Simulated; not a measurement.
# H_i (6-fold void) in BN (P6_3mc), charge −1, part 2 of 2

One charge state (−1) of a hydrogen interstitial in BN (P6_3mc), run in a cell of 128 host atoms with 1 H put in.

Plane-wave PAW DFT, r2SCAN; relaxation and single points of a defect supercell at fixed charge in a uniform background.

So far. Step 2 (Relaxing the atoms, r2SCAN): Among the atoms that came to bonding distance: B67–H129 1.14 Å (from 1.67).

## 3. Levels and charges at this geometry

Level of this step: plane-wave PAW DFT, r2SCAN; single point of a charged defect supercell on the structure relaxed with r2SCAN; PAW set soft_1.

The relaxed structure is kept and the sampling changed to a 2×2×2 shifted mesh. This run also reports how far each state near the gap is spread.

The sampling is now a 2×2×2 shifted mesh.

Contents of qm1.point/input.yaml:

```yaml
crystal:
  checkpoint: "../qm1.relax.run"
  host: checkpoint
total_charge: -1
basis:
  ecutwfc: 500
  xc_grid: 2
hamiltonian:
  xc: r2scan
  pseudopotentials: { kind: paw, paw: { folder: soft_1 } }
kpoints:
  mp_grid: { grid: [2, 2, 2], shift: [0.5, 0.5, 0.5] }
scf:
  occupations: { method: fermi_dirac, width: 0.01 }
  max_iter: 80
output:
  forces: true
  eigenvalues: true
  charged_corrections:
    epsilon: [4.59, 4.59, 4.76]
    static_epsilon: [6.67, 6.67, 7.23]
    defect_position: [0.047, 0.047, 0.0]
  eigenstates: { localisation: true }
  populations: true
  band_densities: [{ bands: [v1, v1] }, { bands: [c1, c1] }]
  write_density: true
  write_potential: true
  volumetric_format: npy
  elf: true
checkpoint:
  read: "../qm1.relax.run"
  write: "../qm1.point.run"
  compress: false
  write_wavefunctions: false
  write_every: 100000
```

Launch:

```bash
$ dft run input.yaml --threads 8 --pin off --max-ram 22609MiB --backend cpu --events-out ev --progress --plain --runs-dir out
```

Numbers of over 12 decimals in the logs are rounded to 6 here.

The program printed:

```text
[...]
crystal.checkpoint: the structure is that of <dir>, a `relax` run, at its step 11: its result, under r2scan at a charge of -1 e; 129 atoms read, 0 with a starting moment; crystal.structure_sha256 for this input is
[...]
Crystal: 129 atoms, lattice volume = 754.123 Å³
Basis set: ecut = 500 eV, 19137 PW (Γ), exchange–correlation on 180×180×144 points (8 copies of the dense FFT grid, shifted against one another)
Bands: 386, of which v1, the nominal top of the filled ones, is band 257 counted from 1 (256 counted from 0)
Symmetry: 1 space group operations
[...]
k-points: 4 of 8 (time reversal used)
[...]
SCF iter   6: F=-34810.847778 eV  HF=-34810.847778 eV  |F-HF|=8.88e-10  |Δ(HF+E_count)|=   4.21e-8  Δρ=6.95e-7  dr2=2.45e-9  dr2_τ=4.93e-10  ethr=6.96e-12  ⟨swp⟩=5.2  Hψ=7347  notcnv=0
SCF 1 converged in 6 iterations: F = -34810.847778 eV  dr2 = 2.45e-9
[...]
SCF converged after 6 iterations
Free energy (F): -34810.847778 eV
[...]
Internal energy: -34810.847778 eV  (E = F + TS)
E sigma→0 (E₀):  -34810.847778 eV
Fermi energy:    15.005307 eV
[...]
--- Forces (eV/Å), atoms counted from 1 ---
  atom   1  B      0.04716938    -0.01778946    -0.00817823
  atom   2  B      0.02979339    -0.01619209    -0.01232149
  [... 2 atoms left out ...]
  atom   5  B     -0.04423581     0.02536019    -0.01171216
  atom   6  B     -0.02999307     0.02093361    -0.01444721
  [... 2 atoms left out ...]
  atom   9  N      0.01924427    -0.01097617    -0.03571113
  [... 1 atom left out ...]
  atom  11  N      0.03384021    -0.04227293    -0.00008386
  [... 46 atoms left out ...]
  atom  58  N      0.05415320    -0.00671298     0.00106425
  [... 8 atoms left out ...]
  atom  67  B      0.00613158    -0.00411042    -0.00281828
  [... 19 atoms left out ...]
  atom  87  B     -0.03192227     0.01313359    -0.01258391
  [... 28 atoms left out ...]
  atom 116  B      0.04148874    -0.02287631    -0.01326339
  [... 12 atoms left out ...]
  atom 129  H     -0.02147491     0.01340831     0.00258787
  max |Σ_I F_I| component: 3.75e-3 eV/Å
[...]
F Makov-Payne    = n/a  (the rows are of the electrons' constant alone; dft place-levels tells what screens the charge)
[...]
--- Band table (eV) ---
[...]
[... further k-points left out ...]
--- Löwdin populations: 129 sites ---
  site symbol       q [e]
     0      B      2.6443
     1      B      2.6499
  [... 2 atoms left out ...]
     4      B      2.6595
     5      B      2.6557
  [... 2 atoms left out ...]
     8      N      5.3071
  [... 1 atom left out ...]
    10      N      5.3236
  [... 46 atoms left out ...]
    57      N      5.3236
  [... 8 atoms left out ...]
    66      B      2.7897
  [... 19 atoms left out ...]
    86      B      2.6557
  [... 28 atoms left out ...]
   115      B      2.6443
  [... 12 atoms left out ...]
   128      H      0.9961
  spilling = 0.004063 (of n_electrons = 514.000000)
--- Band densities, each state counted as filled ---
  window                                       electrons  max residual (eV)  cut levels
  bands: [v1, v1]                               2.000000             1.4e-9           0
  bands: [c1, c1]                               2.000000             1.5e-4           0
```

It took 8.7 min on 8 threads of Arm Neoverse V2, shared host; peak memory 7 GiB.

Under r2SCAN at a 2×2×2 shifted mesh the largest force component on this structure is 0.09 eV/Å.

States next to the filling edge at the first k-point, on the run's own zero (eigenstates.tsv). The participation number counts the atoms that a state is spread over, of 129; bands count from 0.

```tsv
spin	band	energy (eV)	occupation	participation	largest share on	share
both	251	10.189	2.00	84.7	N79	0.03
both	252	10.320	2.00	91.3	N79	0.02
both	253	10.716	2.00	64.0	N75	0.03
both	254	10.726	2.00	64.3	N31	0.03
both	255	10.890	2.00	9.5	N79	0.30
both	256	12.682	2.00	9.0	H129	0.27
both	257	17.646	0.00	125.6	B116	0.01
both	258	17.744	0.00	120.0	B35	0.02
both	259	18.393	0.00	105.7	B5	0.02
both	260	18.430	0.00	92.0	B2	0.02
both	261	18.612	0.00	103.2	B66	0.02
```

Under r2SCAN at the first k-point of a 2×2×2 shifted mesh, the highest filled state is spread over 9 of 129 atoms, and the lowest empty one, 4.96 eV above it, is spread over 126 of 129 atoms.

Valence electrons by atom (Löwdin), nearest atoms first, with the excess over far atoms of the same element, which can also hold differences between inequivalent host sites (the log counts sites from 0):

```tsv
atom	distance from the centre (Å)	electrons	excess
H129	0.20	0.996	-
B67	1.24	2.790	0.136
B1	1.66	2.644	-0.010
B116	1.66	2.644	-0.010
N11	1.71	5.324	-0.001
N58	1.71	5.324	-0.001
N9	1.72	5.307	-0.018
B5	1.98	2.660	0.006
```

Smooth density of the highest filled band in the ab plane at fractional z = 0.000, through the centre, with atoms of B and N and H within 0.45 Å of it.

Values in units of 1e-1 Å⁻³, 13 rows by 16 columns, each cell a mean:
```
0.4 0.2 0.0 0.0 0.0 0.0 0.0 0.0 0.0 0.0 0.0 0.1 0.1 0.0 0.0 0.1
0.5 0.4 0.0 0.0 0.0 0.0 0.0 0.0 0.0 0.0 0.0 0.0 0.1 0.0 0.0 0.0
0.2 0.1 0.0 0.0 0.0 0.0 0.0 0.0 0.0 0.0 0.0 0.0 0.0 0.0 0.0 0.0
0.1 0.0 0.0 0.0 0.0 0.0 0.0 0.0 0.0 0.0 0.0 0.0 0.0 0.0 0.0 0.0
0.0 0.0 0.0 0.0 0.0 0.0 0.0 0.0 0.0 0.0 0.0 0.0 0.0 0.0 0.0 0.0
0.0 0.0 0.0 0.0 0.0 0.0 0.0 0.0 0.0 0.0 0.0 0.0 0.0 0.0 0.0 0.0
0.0 0.0 0.0 0.0 0.0 0.0 0.0 0.0 0.0 0.0 0.0 0.0 0.0 0.0 0.0 0.0
0.0 0.0 0.0 0.0 0.0 0.0 0.0 0.0 0.0 0.0 0.0 0.0 0.0 0.0 0.0 0.0
0.1 0.0 0.0 0.0 0.0 0.0 0.0 0.0 0.0 0.0 0.0 0.0 0.0 0.0 0.0 0.1
0.4 0.0 0.0 0.0 0.0 0.0 0.0 0.0 0.0 0.0 0.0 0.0 0.0 0.0 0.0 0.2
0.9 0.0 0.0 0.0 0.0 0.0 0.0 0.0 0.0 0.0 0.0 0.3 1.1 0.7 0.1 0.4
1.1 0.2 0.0 0.0 0.0 0.0 0.0 0.0 0.0 0.0 0.0 0.3 1.2 2.2 0.3 0.6
7.0 1.4 0.0 0.0 0.0 0.0 0.0 0.0 0.0 0.0 0.0 0.0 0.0 0.1 0.2 1.4
```
Columns run along a (12.2 Å), rows up along b (12.2 Å). Atoms in or near the plane, at fractional coordinates: B at (0.17, 0.33), B at (0.42, 0.08), B at (0.21, 0.04), B at (0.46, 0.29), N at (0.01, 0.18), N at (0.26, 0.43), N at (0.05, 0.39), N at (0.30, 0.14), B at (0.17, 0.83), B at (0.42, 0.58), B at (0.21, 0.54), B at (0.46, 0.79), N at (0.01, 0.68), N at (0.26, 0.93) and more.

Smooth density of the lowest empty band in the ab plane at fractional z = 0.000, through the centre, with atoms of B and N and H within 0.45 Å of it.

Values in units of 1e-3 Å⁻³, 13 rows by 16 columns, each cell a mean:
```
0.4 0.2 0.3 1.7 1.0 0.6 2.3 1.0 0.8 0.6 0.4 0.6 0.6 0.5 1.4 1.2
0.7 0.4 1.6 1.3 1.6 0.5 2.6 2.8 1.6 0.7 1.8 1.0 1.1 0.4 1.9 2.0
0.5 0.2 0.8 2.7 3.5 1.8 0.6 2.1 1.9 0.5 0.5 2.2 2.8 1.4 0.5 1.8
0.5 0.6 1.8 0.6 1.2 1.0 0.2 0.8 0.7 0.5 1.6 0.6 1.1 0.9 0.2 0.5
1.5 0.7 3.2 2.9 1.8 0.8 1.8 1.5 1.8 0.7 3.2 2.8 1.5 0.6 1.8 1.2
2.5 1.0 0.9 2.2 1.7 0.8 1.0 2.9 3.5 1.4 1.1 2.4 1.5 0.8 1.0 1.9
1.4 1.2 0.1 0.7 0.9 0.3 1.0 0.6 2.2 1.7 0.2 0.7 0.8 0.3 0.8 0.5
1.1 0.5 1.1 1.9 1.6 0.8 3.3 2.4 1.4 0.4 1.2 1.5 1.4 0.8 2.6 1.7
1.3 1.4 1.1 2.0 2.7 0.8 1.5 2.5 1.5 1.0 1.3 2.1 2.6 0.8 0.8 1.2
0.3 0.1 0.4 0.8 2.6 2.0 0.2 1.0 1.4 0.3 0.4 1.0 2.6 1.6 0.2 0.8
2.1 0.5 1.9 1.4 0.9 0.4 0.7 1.6 1.2 0.7 2.0 0.6 0.4 1.0 0.3 0.9
0.8 0.2 1.3 1.9 1.5 1.0 1.6 1.6 2.3 0.5 1.1 0.7 0.8 1.0 0.6 0.7
2.8 0.3 0.2 1.2 1.6 0.4 0.3 1.9 3.4 1.9 0.2 1.2 1.3 0.2 0.4 1.6
```
Columns run along a (12.2 Å), rows up along b (12.2 Å). Atoms in or near the plane, at fractional coordinates: B at (0.17, 0.33), B at (0.42, 0.08), B at (0.21, 0.04), B at (0.46, 0.29), N at (0.01, 0.18), N at (0.26, 0.43), N at (0.05, 0.39), N at (0.30, 0.14), B at (0.17, 0.83), B at (0.42, 0.58), B at (0.21, 0.54), B at (0.46, 0.79), N at (0.01, 0.68), N at (0.26, 0.93) and more.

ELF in the ab plane at fractional z = 0.000, through the centre, with atoms of B and N and H within 0.45 Å of it. It is the smooth field of the valence electrons, not physical close to the nuclei.

Values in units of 1e-1, 13 rows by 16 columns, each cell a mean:
```
4.1 3.6 1.6 7.1 5.4 4.0 0.4 0.9 4.7 4.1 1.5 7.1 5.3 4.0 0.5 0.8
5.9 6.5 4.5 7.3 5.7 2.7 0.8 4.0 6.0 6.6 4.5 7.3 5.7 2.7 0.7 3.9
5.8 4.1 2.0 2.2 0.8 0.4 2.4 1.8 5.5 3.7 2.0 2.1 0.8 0.5 2.4 1.7
6.2 2.7 0.8 0.7 3.1 2.7 1.4 6.9 6.2 2.9 0.7 0.7 3.1 2.6 1.4 6.9
5.2 3.9 0.5 3.2 5.6 6.1 4.4 7.6 5.3 3.9 0.5 3.1 5.6 6.1 4.4 7.7
1.8 0.5 2.2 2.6 6.7 5.6 2.1 2.8 1.8 0.5 2.2 2.6 6.7 5.6 2.1 2.9
1.7 1.4 1.5 5.6 6.2 1.8 1.3 1.1 1.6 1.4 1.5 5.7 6.2 1.8 1.3 1.0
5.7 5.8 3.7 7.3 4.6 4.6 0.4 2.2 5.7 5.8 3.5 7.4 4.6 4.6 0.4 2.1
7.3 6.8 2.8 4.1 3.3 0.8 1.8 3.7 7.3 6.9 2.7 4.3 3.3 0.8 1.8 3.6
5.6 1.6 1.7 1.5 0.7 0.7 1.9 3.9 5.3 1.4 1.8 1.5 0.9 0.7 1.8 4.0
4.4 5.1 0.4 1.3 5.6 5.3 2.5 7.1 4.6 4.7 0.4 2.5 5.7 5.3 1.9 7.3
5.6 1.6 1.2 4.2 6.9 7.0 3.8 5.9 4.9 1.6 1.2 5.1 6.6 7.1 3.7 5.0
9.3 3.5 2.1 2.2 5.1 2.0 2.0 1.8 0.5 0.5 2.2 2.4 5.1 1.6 2.1 3.2
```
Columns run along a (12.2 Å), rows up along b (12.2 Å). Atoms in or near the plane, at fractional coordinates: B at (0.17, 0.33), B at (0.42, 0.08), B at (0.21, 0.04), B at (0.46, 0.29), N at (0.01, 0.18), N at (0.26, 0.43), N at (0.05, 0.39), N at (0.30, 0.14), B at (0.17, 0.83), B at (0.42, 0.58), B at (0.21, 0.54), B at (0.46, 0.79), N at (0.01, 0.68), N at (0.26, 0.93) and more.

From the caveats of place-levels on the r2SCAN run of this state at a 2×2×2 shifted mesh, each cut to its opening words:

- charge −1: the far atoms show a dipole or second moment of the defect's charge, for which the correction takes or leaves out 0.051 eV: further moments aren't read, and [...]

## 4. Results

| Quantity | Value |
| --- | --- |
| charge | −1 |
| total moment | none, the run has no spin polarisation |
| energy gained in the first finished relaxation of this state as set up | 7.78 eV, from the start as set up |
| largest displacement from the places given at the start | 0.43 Å |
| neighbours of H129 | B 1.14, B 1.58, B 1.58, N 1.81, N 1.81, N 1.82 Å |
| correction by place-levels, image charge and alignment (r2SCAN) | 0.26 eV |
| highest filled state at the first k-point | spread over 9 of 129 atoms |
| lowest empty state at the first k-point | 4.96 eV above it, spread over 126 of 129 atoms |

What this shows: At charge −1 the cell relaxes by 7.78 eV from its start (a figure that depends in part on that start) in its first finished relaxation; after the last one (r2SCAN) atoms stand up to 0.43 Å from the places given at the start; at the first k-point the highest filled state is spread over 9 of 129 atoms and the lowest empty one lies 4.96 eV above it. place-levels (r2SCAN) holds charge −1 at 0 μB, and puts (0/−1) at 2.98 eV (no change of the lowest state) above the valence top, with a gap of 5.72 eV. The energy fell by 7.785 eV from the randomly displaced start; against the sites as typed, B67 ends farthest off, by 0.43 Å, once the mean shift is taken out. Against a neutral run at the same places, place-levels reads the difference in charge as narrow (0.81 Å where it is widest against the cell, wide from 0.88 Å); the carrier so read can be that of either run. What this leaves open: r2SCAN makes the gap too small and tends to spread out bound carriers.

[Logs are printed without paths, hosts, clocks, repeated set-up lines and the standing remarks that a program may print on its own settings, such as how far it seeks lower states.]

[Hosts, paths, dates, database ids (printed as entryN), source tags and the programs' standing remarks are cut or masked in the printed files.]

[A defect's name tells the site on which it was built; relaxed atoms can leave that site.]

[For some hosts the program warned that the k-mesh of the response run may be too coarse for force constants and the static dielectric constant; such warnings are not shown here.]
